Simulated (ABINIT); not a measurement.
Two runs on KF (Pm-3m).

It takes space group Pm-3m (No. 221, cubic). The conventional cell has a = 3.259 Å, b = 3.259 Å, c = 3.259 Å, α = 90.00°, β = 90.00°, γ = 90.00°. K has 8 F at 2.82 Å nearest. Nearest to F lie 8 K at 2.82 Å. Farther neighbours and most contacts between anions are not listed.

```
K F
1.0
     3.25895    0.00000    0.00000
     0.00000    3.25895    0.00000
     0.00000    0.00000    3.25895
K F
1 1
Direct
  0.00000 0.00000 0.00000
  0.50000 0.50000 0.50000
```

The cell and positions are those that the Materials Project relaxed with its own functionals (PBE, PBE+U or r2SCAN), kept fixed. This is not the form that KF usually takes at ambient conditions.

The first (ABINIT, G0W0 on LDA, norm-conserving files, 4×4×4 mesh, 40 bands, screening to 106.1 eV, Godby-Needs plasmon pole) moved the gap on the mesh from 5.94 eV to 9.95 eV.

What gap does the second give (ABINIT, evGW on LDA, norm-conserving files, 4×4×4 mesh, 40 bands, screening to 106.1 eV, Godby-Needs plasmon pole, carried to self-consistency)?

11.85 eV, that is +1.89 eV from the first. Updating W too weakens the screening and widens the gap further.

The 4×4×4 mesh is coarse for this cell, which bears on the long-range parts of exchange and screening.

In the updated screening the q = 0 part is built from Kohn-Sham bands under a rigid shift, the other q from the quasiparticle levels.

Measured cost of this study's runs, whether or not they are used above (ABINIT, LDA, KF, 2 atoms, cutoff 36 Ha), all on 4 MPI ranks of Arm Neoverse V2, shared host:

| run | k-mesh | bands | screening cutoff | frequencies | runs | wall time |
| --- | --- | --- | --- | --- | --- | --- |
| SCF | 6×6×6 | – | – | – | 1 | 5 s |
| states at fixed density | 4×4×4 | 44 | – | – | 1 | 5.5 s |
| screening | 4×4×4 | 40 | 3.9 Ha | plasmon pole | 1 | 5.5 s |
| G0W0 self-energy | 4×4×4 | 40 | 3.9 Ha | plasmon pole | 1 | 2.7 s |
| screening, one cycle | 4×4×4 | 40 | 3.9 Ha | plasmon pole | 7 | 2.4 to 4.8 s each |
| evGW self-energy, one cycle | 4×4×4 | 40 | 3.9 Ha | plasmon pole | 3 | 18 s each |

Each time is that of one step. Some steps read the files of earlier runs, which need not all be listed here.

[Paths, hosts, dates, memory and timing lines, banners, echoed tables and standing remarks are left out of the program output.]

[Logs are printed without paths, hosts, clocks, repeated set-up lines and the standing remarks that a program may print on its own settings, such as how far it seeks lower states.]

[Runs of the session that timed out or met a known fault of the program may be left out.]

[Hosts, paths, dates, database ids (printed as entryN), source tags and the programs' standing remarks are cut or masked in the printed files.]

[G0W0 gaps are taken among the corrected bands and points alone; a level outside them can change the order at an edge.]

[Where the unnamed code stands beside ABINIT at settings called matched, ABINIT's density can come from a denser mesh and the files from another edition; pairs whose starting gaps differed by over 0.03 eV were left out, so agreement reads better than it is.]
